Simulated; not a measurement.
# MnO2: checking a spin model with pencil and paper

Task: from a short table of exchange couplings for MnO2, derive the molecular field and what follows from it.

Method: PBEsol with U = 4 eV on Mn d; plane-wave spin-polarised DFT, collinear, PAW, exchange couplings from one run's states; PAW set soft_1.

In doubt: couplings from runs with rigid moments are approximate, which bears on exchange couplings and what follows from them.

## 1. The starting structure

Symmetry: P-3m1, No. 164, trigonal system. The conventional cell has a = 2.857 Å, b = 2.857 Å, c = 4.601 Å, α = 90.00°, β = 90.00°, γ = 120.00°. Nearest to Mn lie 6 O at 1.90 Å. Nearest to O lie 3 Mn at 1.90 Å. Farther neighbours and most contacts between anions are not listed.

Coordinates:

```cif
data_structure
_symmetry_space_group_name_H-M 'P 1'
_symmetry_Int_Tables_number 1
_cell_length_a 2.8566
_cell_length_b 2.8566
_cell_length_c 4.6014
_cell_angle_alpha 90.000
_cell_angle_beta 90.000
_cell_angle_gamma 120.000
_cell_volume 32.52
loop_
_atom_site_label
_atom_site_type_symbol
_atom_site_fract_x
_atom_site_fract_y
_atom_site_fract_z
_atom_site_occupancy
Mn1 Mn 0.00000 0.00000 0.50000 1
O2 O 0.66667 0.33333 0.29371 1
O3 O 0.33333 0.66667 0.70629 1
```

## 2. The couplings

input.yaml

```yaml
crystal:
  lattice:
    - [2.8565781804, 0.0, 0.0]
    - [-1.4282890902, 2.4738692722, 0.0]
    - [0.0, 0.0, 4.6013740589]
  atoms:
    - { symbol: Mn, position: [0.0, 0.0, 0.5], spin: 2.8 }
    - { symbol: O, position: [0.66666667, 0.33333333, 0.29370743] }
    - { symbol: O, position: [0.33333333, 0.66666667, 0.70629257] }
magnetization:
  spin_polarized: true
kpoints:
  mp_grid: { grid: [12, 12, 6] }
  band_path:
    path:
      - [0.0, 0.0, 0.0]
      - [0.5, 0.0, 0.0]
      - [0.3333333333, 0.3333333333, 0.0]
      - [0.0, 0.0, 0.0]
      - [0.0, 0.0, 0.5]
      - [0.5, 0.0, 0.5]
      - [0.3333333333, 0.3333333333, 0.5]
    npoints: 11
hamiltonian:
  xc: pbesol
  hubbard:
    sites: [{ species: Mn, l: d, u_eff: 4.0, starting_ns: occupation_matrices }]
  pseudopotentials: { kind: paw, paw: { folder: soft_1 }, xc_functional: pbe }
scf:
  occupations: { method: fermi_dirac, width: 0.05 }
  lower_state_search: "off"
output:
  write_bands: true
  eigenstates:
    nscf_kmesh: { grid: [12, 12, 6] }
    top_band: c28
    exchange_couplings: { magnetic: [{ species: Mn }] }
checkpoint:
  read: ground.run
```

On the command line:

```console
$ dft run input.yaml --threads 4 --pin off --max-ram 8192MiB --backend cpu --events-out ev --progress --plain --runs-dir out
```

Numbers of over 12 decimals in the logs are rounded to 6 here.

The log of the run:

```text
[...]
k-point 0 ↑: bands = [... 10 lower, 3.4677, 6.4070, 6.5739, 6.5739, 6.8679, 10.4645, 10.4645, 14.8130, ... 1 higher]
  k-point 1 ↑: bands = [... 10 lower, 3.4661, 6.1723, 6.5625, 6.5625, 6.8935, 10.4776, 10.4776, 15.1635, ... 1 higher]
  k-point 2 ↑: bands = [... 10 lower, 3.4630, 5.7320, 6.5407, 6.5407, 6.9104, 10.5042, 10.5042, 16.0345, ... 1 higher]
  k-point 99 ↓: bands = [... 10 lower, 5.2337, 5.2337, 10.4931, 10.9593, 10.9593, 12.0200, 12.0200, 20.5016, ... 1 higher]
Occupation matrices written to <dir>
[key lines of the parts left out:]
SCF converged after 13 iterations
Magnetization: 3.0000 μB (15.0000 up, 12.0000 down)
Free energy (F): -4987.738141 eV
Fermi energy:    8.157855 eV
```

Run time: 1.8 min. Hardware: 4 threads of Arm Neoverse V2, shared host; peak memory 1 GiB.

This run about the ferromagnetic state, at constrained moments, gave the couplings below. The convention is E = −Σ J_ij e_i·e_j over ordered pairs of unit vectors, so every pair counts twice and J > 0 favours parallel moments. The Mn atoms that carry the moments see the same couplings, so one of them stands for all; s is +1 for neighbours whose moment is parallel in this state and −1 for opposed ones.

| distance (Å) | neighbours z | s | J (meV) |
| --- | --- | --- | --- |
| 2.86 | 6 | +1 | 7.11 |
| 4.60 | 2 | +1 | 0.0218 |
| 4.95 | 6 | +1 | 0.122 |
| 5.42 | 12 | +1 | 0.0342 |
| 5.71 | 6 | +1 | -0.645 |

Shells beyond 5.71 Å are left out: from this cut on the running sum stays, over the next shells, within 2.5 % of the sum out to 11.4 Å, so closeness to the program's value is partly built in; the exercise shows the formula.

## 3. The molecular field

In mean field each spin sees h = 2 J₀ m along its own direction, with J₀ = Σ z s J (the 2 comes from counting each pair twice). For classical unit spins m = coth x − 1/x with x = h/k_BT, which is x/3 for small x, so order sets in at k_BT = 2 J₀/3.

| distance (Å) | z × s × J | term (meV) | running J₀ (meV) | 2 J₀/3k_B (K) |
| --- | --- | --- | --- | --- |
| 2.86 | 6 × (+1) × (7.11) | 42.7 | 42.7 | 330 |
| 4.60 | 2 × (+1) × (0.0218) | 0.0436 | 42.7 | 330 |
| 4.95 | 6 × (+1) × (0.122) | 0.732 | 43.4 | 336 |
| 5.42 | 12 × (+1) × (0.0342) | 0.410 | 43.8 | 339 |
| 5.71 | 6 × (+1) × (-0.645) | -3.87 | 40.0 | 309 |

With k_B = 0.08617 meV/K: T = 2 × 39.98 / (3 × 0.08617) = 309 K. The program, summing all shells, gives 311 K.

## 4. A magnon energy

A small precession e_i ∝ exp(iq·R_i) about the ferromagnet obeys ħω(q) = (2g/μ)[J(0) − J(q)], without damping, with g = 2, μ = 2.998 the moment in Bohr magnetons that a rotation carries, and J(q) = Σ J cos(q·R). At the point K, q = (0.333, 0.333, 0.000) in fractions of the reciprocal vectors:

| distance (Å) | z | Σ cos(q·R) | (z − Σ cos) × J (meV) |
| --- | --- | --- | --- |
| 2.86 | 6 | -3.00 | 64.0 |
| 4.60 | 2 | 2.00 | 0 |
| 4.95 | 6 | 6.00 | 9.6e-8 |
| 5.42 | 12 | -6.00 | 0.616 |
| 5.71 | 6 | -3.00 | -5.80 |

The sum is 58.8 meV, so ħω = 4 × 58.80 / 2.998 = 78.4 meV. The program's branch has 78.8 meV there.

## 5. A check against total energies

The energy of a collinear order is −Σ z s J a spin, with the signs s of that order. Summed by program over every pair out to 11.4 Å, against the free energies of self-consistent runs at a smearing of 0.05 eV (meV a magnetic atom, above «ferro +»; q in fractions of the reciprocal vectors of the smallest cell):

| typed order | from the couplings | self-consistent | largest moment (μB) |
| --- | --- | --- | --- |
| antiferro q=(0,0,1/2) +− | 1.10 | 1.09 | 2.76 |
| antiferro q=(0,1/2,1/2) +− | 58.4 | 58.0 | 2.67 |
| antiferro q=(0,1/2,0) +− | 58.7 | 58.1 | 2.67 |

## 6. Outcome

| Item | Value |
| --- | --- |
| J₀ from the table | 40.0 meV |
| mean-field temperature by hand | 309 K |
| mean-field temperature of the program | 311 K |
| magnon at K, by hand and by the program | 78.4 and 78.8 meV |

In words: The table gives J₀ = 40.0 meV and a mean-field temperature of 309 K, 0.40 % from the program's value. Summed by distance, the neighbours at 2.86 Å support the order most, with 42.7 meV. The negative terms, 1 of 5, work against the order and lower J₀ by 3.87 meV together. The couplings miss the energies of the other orders by up to 1 %; leaving out the last 1 Å of pairs moves the sums by under 0.01 meV. Fluctuations lower the estimate: 132 K by Tyablikov, against 311 K in mean field.

**Limits.** In sibling runs with other settings (the kind of rotation, the Hubbard U and strain; 1 of 12 at rigid moments) the mean-field temperature, where this order stays the lowest by its couplings, runs from 136 to 493 K; it is not, or not firmly, in 1 (U = 0). This exercise is set only for crystals whose listed pairs give the program's mean-field value within 4 %, so that agreement is no test of the method. Temperatures are for classical spins of fixed length. The cell is a computed entry of a database, at its computed volume; whether it is the phase that this substance takes at low temperature was not checked, so the results belong to this structure alone. Left out of this account: 1 Monte Carlo run that failed a check (kept pairs that miss the full mean field or do not join the spins in all directions, a cold end out of equilibrium, or a doubtful anisotropy). The program's own search for lower states was off in the run that this rests on.

[Logs and program files are shortened in this print: banners, set-up blocks, solver, clock and traceback lines can be left out without a mark of their own.]

[Logs are printed without paths, hosts, clocks, repeated set-up lines and the standing remarks that a program may print on its own settings, such as how far it seeks lower states.]

[Hosts, paths, dates, database ids (printed as entryN), source tags and the programs' standing remarks are cut or masked in the printed files.]

[Where a cell is said to come from a database of computed structures, the database is the Materials Project.]
